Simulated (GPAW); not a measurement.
# How PbS (Galena) absorbs and reflects light

Wanted: where PbS (Galena) starts to absorb, how strongly, and its refractive index. The cell comes from an older database entry, whose edges can differ from later determinations, mostly by under a per cent.

Main program and level: GPAW 26.7.0; DFT, LDA, plane-wave PAW (GPAW data sets), scalar-relativistic, RPA, optical limit.

The database entry behind the starting cell differs from later determinations by our own check (about 0.1 % short), so it need not match the best structure at ambient conditions.

## (1) The starting structure

It takes space group Fm-3m (No. 225, cubic). The conventional cell has a = 5.931 Å, b = 5.931 Å, c = 5.931 Å, α = 90.00°, β = 90.00°, γ = 90.00°. Nearest to Pb lie 6 S at 2.97 Å. Nearest to S lie 6 Pb at 2.97 Å. Farther neighbours and most contacts between anions are not listed.

Coordinates:

```cif
data_structure
_symmetry_space_group_name_H-M 'Fm-3m'
_symmetry_Int_Tables_number 225
_cell_length_a 5.9315
_cell_length_b 5.9315
_cell_length_c 5.9315
_cell_angle_alpha 90.000
_cell_angle_beta 90.000
_cell_angle_gamma 90.000
_cell_volume 208.69
loop_
_atom_site_label
_atom_site_type_symbol
_atom_site_symmetry_multiplicity
_atom_site_Wyckoff_symbol
_atom_site_fract_x
_atom_site_fract_y
_atom_site_fract_z
_atom_site_occupancy
Pb1 Pb 4 a 0.00000 0.00000 0.00000 1
S1 S 4 b 0.50000 0.00000 0.00000 1
```

## (2) Bands for the response

At the fixed density, many empty bands are solved on the mesh of the response, since the spectrum sums over them.

This step: DFT, LDA, plane-wave PAW (GPAW data sets), scalar-relativistic, bands at fixed density (GPAW 26.7.0).

Contents of nscf.py:

```python
from ase.dft.bandgap import bandgap
from gpaw import GPAW, FermiDirac

calc = GPAW('gs.gpw').fixed_density(kpts={'size': (10, 10, 10), 'gamma': True}, nbands=55, convergence={'bands': 49},
                                    occupations=FermiDirac(0.001), txt='nscf.txt')
print('gap (eV)', bandgap(calc, output=None)[0])
print('direct gap (eV)', bandgap(calc, direct=True, output=None)[0])
print('top band over the Fermi level (eV)', min(calc.get_eigenvalues(kpt=k)[48] for k in range(len(calc.get_ibz_k_points()))) - calc.get_fermi_level())
calc.write('full.gpw', mode='all')
```

Command:

```
$ OMP_NUM_THREADS=1 python nscf.py
```

Numbers of over 12 decimals in the logs are rounded to 6 here.

The program printed:

```text
Diagonalizing LCAO Hamiltonian
Converting LCAO to pw mode
convergence criteria:
- Maximum integral of absolute [eigenst]ate change: 4e-08 eV^2 / valence electron
maximum number of iterations: 150

SCF iterations
|iter     |      energy | eigst |  dens |
|iter:   1||             | +3.87 |       |
|iter:   2||             | +2.59 |       |
|iter:   3||             | +1.58 |       |
|iter:   4||             | +0.45 |       |
|iter:   5||             | -0.47 |       |
|iter:   6||             | -1.39 |       |
|iter:   7||             | -2.19 |       |
|iter:   8||             | -3.10 |       |
|iter:   9||             | -3.90 |       |
|iter:  10||             | -4.79 |       |
|iter:  11||             | -5.58 |       |
|iter:  12||             | -6.44 |       |
|iter:  13||             | -7.06 |       |
|iter:  14||             | -7.51c|       |
SCF steps: 14
  __  _  _
 | _ |_)|_||  |
 |__||  | ||/\| - 26.7.0

Versions:
  Python: 3.12.14
  ASE:    3.29.0
  Numpy:  2.5.5
  Scipy:  1.18.1
  Libxc:  7.0.0

Input parameters:
  mode=PW(ecut=500.0),
  convergence={'bands': 49},
  gpts=array([24, 24, 24]),
  kpts=MonkhorstPack(size=(10, 10, 10), gamma=True),
  maxiter=150,
  nbands=55,
  occupations=Occupations(name='fermi-dirac', width=0.001, fixmagmom=False),
  parallel={},
  xc=XC(name='LDA')

--- standard output ---
gap (eV) 0.187017
direct gap (eV) 0.187017
top band over the Fermi level (eV) 37.214072
```

It took 2.7 min on 1 thread of Arm Neoverse N1, shared host; peak memory 0.22 GiB.

This step gave:

```
gap on the k-mesh      : 0.1870 eV
direct gap on the mesh : 0.1870 eV
```

## (3) Dielectric function, RPA

Local fields let the induced charge screen the field inside the cell, which as a rule lowers ε, most along directions where the density is uneven.

This step: DFT, LDA, plane-wave PAW (GPAW data sets), scalar-relativistic, RPA, optical limit (GPAW 26.7.0).

Contents of df.py:

```python
from gpaw.response.df import DielectricFunction

df = DielectricFunction('full.gpw', frequencies={'type': 'nonlinear', 'domega0': 0.03, 'omega2': 8},
                        ecut=50,
                        eta=0.15,
                        nbands=49,
                        txt='df.txt')
for direction in ['x']:
    df.get_dielectric_function(xc='RPA', direction=direction, filename=f'df_{direction}.csv')
```

Command:

```
$ OMP_NUM_THREADS=1 python df.py
```

The program printed:

```text
Using integrator: PointIntegrator
NonLinearFrequencyDescriptor(from 0.000 to 58.991 eV, 486 points)
Nonperiodic BCs:  [False False False]
Using integrator: PointIntegrator
NonLinearFrequencyDescriptor(from 0.000 to 58.991 eV, 486 points)
Nonperiodic BCs:  [False False False]

Calculating chi0 body with:
    Ground state adapter containing:
    Number of spins: 1
    Number of kpoints: 1000
    Number of irreducible kpoints: 47
    Number of completely occupied states: 10
    Number of partially occupied states: 10

    Linear response parametrization:
    q_c: [0.0, 0.0, 0.0]
    Number of frequency points: 486
    Planewave cutoff: 50.0
    Number of bands: 49
    Number of planewaves: 51
    Broadening (eta): 0.15

Integrating chi0 body.

Symmetries of q_c:
    Direct symmetries (Uq -> q): 48
    Indirect symmetries (TUq -> q): 0
In total 48 allowed symmetries.

47 groups of equivalent kpoints. 95.3% reduction.

Integral kind: spectral function

Calculating chi0 optical extensions with:
    Ground state adapter containing:
    Number of spins: 1
    Number of kpoints: 1000
    Number of irreducible kpoints: 47
    Number of completely occupied states: 10
    Number of partially occupied states: 10

    Linear response parametrization:
    Number of frequency points: 486
    Planewave cutoff: 50.0
    Number of bands: 49
    Number of planewaves: 51
    Broadening (eta): 0.15
Integrating chi0 head and wings.

Symmetries of q_c:
    Direct symmetries (Uq -> q): 48
    Indirect symmetries (TUq -> q): 0
In total 48 allowed symmetries.

47 groups of equivalent kpoints. 95.3% reduction.

Integral kind: spectral function wings
```

It took 28 s on 1 thread; peak memory 0.28 GiB.

This step gave:

```
electronic dielectric constant ε∞, mean over x, y and z (by symmetry where fewer were run) : 33.35
```

Some rows of df_x.csv (energy; Re and Im without local fields; Re and Im with them):

```text
0.000000, 34.973820, -0.000000, 33.351636, -0.000000
0.460735, 16.227795, 3.565669, 14.754188, 3.519296
0.943989, 21.923098, 3.141394, 20.215632, 2.964952
1.451455, 23.113704, 6.996716, 21.180839, 6.506080
1.984998, 25.380455, 15.739789, 23.130794, 14.441462
2.546682, 16.264690, 37.626574, 16.143637, 33.834432
3.138794, -4.610440, 16.589686, -4.798976, 15.742744
3.763875, -6.148917, 22.187833, -4.199880, 20.491168
4.424758, -6.365353, 6.547374, -6.424284, 6.190675
5.124608, -3.976666, 5.223452, -3.847614, 4.962443
5.866977, -2.722346, 3.378319, -2.886229, 3.160239
6.655862, -1.065522, 2.997113, -1.402578, 2.530815
7.495775, -0.806210, 2.829936, -1.106766, 2.223573
8.391833, -0.621668, 3.738992, -0.402518, 2.556666
9.349861, -1.027987, 2.686639, -0.691829, 1.865722
10.376517, -1.014058, 2.275931, -0.387558, 1.578328
11.479449, -1.009554, 1.343153, -0.491723, 1.155639
12.667487, -0.964127, 1.071555, -0.241726, 1.173473
13.950874, -0.534247, 0.487628, -0.374666, 0.588765
```

The Im ε, E ∥ x has structure finer than the step of the table below, so its rows give means over 0.5 eV, whole bins alone (the curve runs from 0 to 14.0 eV). Peaks (eV: height): 0.18: 14.0, 2.62: 35.7, 3.76: 20.5.

Sum at mesh points, not converged in k; values under the direct gap are tails of Lorentzian lines. Im ε, E ∥ x against photon energy; means over each step:

```csv
photon energy (eV),"Im ε, E ∥ x"
0.5,4.34
1.0,4.24
1.5,7.45
2.0,13.9
2.5,29.4
3.0,21.7
3.5,16.6
4.0,13.5
4.5,5.86
5.0,4.91
5.5,3.96
6.0,2.94
6.5,2.53
7.0,2.61
7.5,2.27
8.0,2.04
8.5,2.46
9.0,2.07
9.5,1.88
10.0,1.59
10.5,1.54
11.0,1.34
11.5,1.20
12.0,1.26
12.5,1.22
13.0,1.21
13.5,0.819
```

Sum at mesh points, not converged in k. The reflectivity at normal incidence, E ∥ x by photon energy; read off at these points:

```csv
photon energy (eV),"reflectivity at normal incidence, E ∥ x (%)"
0.000,49.7
0.250,43.3
0.500,35.6
0.750,38.4
1.000,41.5
1.250,40.5
1.500,43.2
1.750,44.4
2.000,47.7
2.250,49.0
2.500,56.6
2.750,61.1
3.000,60.4
3.250,50.3
3.500,50.5
3.750,57.5
4.000,68.6
4.068,69.5
4.250,66.5
4.500,62.0
4.750,57.7
5.000,51.4
5.250,54.5
5.500,49.5
5.750,52.0
6.000,50.2
6.250,45.1
6.500,40.0
6.750,37.1
7.000,32.2
7.250,36.5
7.323,37.6
7.500,35.4
7.750,32.4
8.000,26.5
8.250,24.1
8.500,29.0
8.641,32.2
8.750,31.0
9.000,30.0
9.250,30.3
9.500,28.0
9.750,31.2
10.000,30.2
10.250,26.3
10.500,26.6
10.750,30.4
11.000,22.8
11.250,25.6
11.500,28.7
11.750,20.4
12.000,20.2
12.250,22.6
12.500,23.2
12.750,22.0
13.000,26.4
13.250,33.6
13.500,31.3
13.750,32.2
```

The Im ε, E ∥ x has structure finer than the step of the table below, so its rows give means over 0.5 eV, whole bins alone (the curve runs from 0 to 14.0 eV). Peaks (eV: height): without local fields 0.18: 14.2, 2.62: 39.0, 3.72: 22.3; with local fields 0.18: 14.0, 2.62: 35.7, 3.76: 20.5.

Sum at mesh points, not converged in k; values under the direct gap are tails of Lorentzian lines. Im ε, E ∥ x against photon energy; means over each step:

```csv
photon energy (eV),without local fields,with local fields
0.5,4.40,4.34
1.0,4.47,4.24
1.5,7.98,7.45
2.0,15.2,13.9
2.5,32.5,29.4
3.0,22.8,21.7
3.5,18.4,16.6
4.0,13.7,13.5
4.5,6.22,5.86
5.0,5.32,4.91
5.5,4.29,3.96
6.0,3.21,2.94
6.5,2.96,2.53
7.0,3.26,2.61
7.5,2.89,2.27
8.0,3.01,2.04
8.5,3.46,2.46
9.0,2.89,2.07
9.5,2.66,1.88
10.0,2.19,1.59
10.5,2.08,1.54
11.0,1.83,1.34
11.5,1.46,1.20
12.0,1.53,1.26
12.5,1.18,1.22
13.0,0.870,1.21
13.5,0.675,0.819
```

The loss function −Im 1/ε at q → 0, E ∥ x has structure finer than the step of the table below, so its rows give means over 0.25 eV, whole bins alone (the curve runs from 0 to 14.0 eV). Peaks (eV: height): 11.710: 0.907.

Sum at mesh points, not converged in k; values under the direct gap are tails of Lorentzian lines. The loss function −Im 1/ε at q → 0, E ∥ x by energy loss; means over each step:

energy loss (eV), loss function −Im 1/ε at q → 0, E ∥ x and a bar:
```
     0.25       0.02 #
     0.50       0.01 
     0.75       0.01 
     1.00       0.01 
     1.25       0.02 
     1.50       0.01 
     1.75       0.02 
     2.00       0.02 
     2.25       0.02 
     2.50       0.02 
     2.75       0.03 #
     3.00       0.04 #
     3.25       0.07 ##
     3.50       0.06 ##
     3.75       0.05 #
     4.00       0.04 #
     4.25       0.06 ##
     4.50       0.08 ##
     4.75       0.11 ###
     5.00       0.13 ####
     5.25       0.13 ####
     5.50       0.16 ####
     5.75       0.16 ####
     6.00       0.20 #####
     6.25       0.24 #######
     6.50       0.29 ########
     6.75       0.32 #########
     7.00       0.34 #########
     7.25       0.31 #########
     7.50       0.36 ##########
     7.75       0.42 ############
     8.00       0.48 ##############
     8.25       0.42 ############
     8.50       0.37 ##########
     8.75       0.40 ###########
     9.00       0.43 ############
     9.25       0.45 #############
     9.50       0.48 ##############
     9.75       0.48 #############
    10.00       0.54 ###############
    10.25       0.61 #################
    10.50       0.57 ################
    10.75       0.63 ##################
    11.00       0.72 #####################
    11.25       0.64 ##################
    11.50       0.76 ######################
    11.75       0.88 #########################
    12.00       0.77 ######################
    12.25       0.75 #####################
    12.50       0.79 ######################
    12.75       0.80 #######################
    13.00       0.70 ####################
    13.25       0.79 ######################
    13.50       0.98 ############################
    13.75       1.06 ##############################
```

At chosen wavelengths:

```csv
wavelength (nm),n,k,R (%),1/α
1064,4.52,0.772,41.8,110 nm
800,4.70,0.879,43.5,72 nm
633,5.01,1.358,47.2,37 nm
532,5.38,1.970,51.7,21 nm
405,2.63,3.579,59.5,9.0 nm
308,1.58,3.724,69.2,6.6 nm
248,1.18,2.231,51.4,8.8 nm
```

Below the direct gap, k and the depth come from the tails of the Lorentzian lines, not from transitions.

## (4) What came out

* electronic dielectric constant ε∞, mean over x, y and z (by symmetry where fewer were run) (RPA): 33.4

**Reading.** At this level (LDA, RPA) PbS has ε∞ = 33.4 and n = 4.31 at 1550 nm. On the mesh the gap is 0.19 eV and the least direct gap 0.19 eV. Local fields change the static value along x from 34.97 to 33.35 (-5 %). Excitons and phonon-assisted transitions are missing; LDA gaps are as a rule too small, which pulls the onset down and ε∞ up, while the missing spin-orbit coupling works the other way with such heavy atoms. Spin-orbit coupling is left out although heavy atoms are present. The gap is small and seen on the mesh alone; bands may touch between the points, and no carriers' term was added. The sum runs over mesh points 0.18 Å⁻¹ apart with no interpolation, so peaks are partly noise of the mesh; over so small a direct gap single mesh points weigh heavily, so ε∞, n and their changes from run to run can be far off.

[Machine, clock and banner lines and Python warnings are left out of the logs.]

[Logs are printed without paths, hosts, clocks, repeated set-up lines and the standing remarks that a program may print on its own settings, such as how far it seeks lower states.]

[Hosts, paths, dates, database ids (printed as entryN), source tags and the programs' standing remarks are cut or masked in the printed files.]
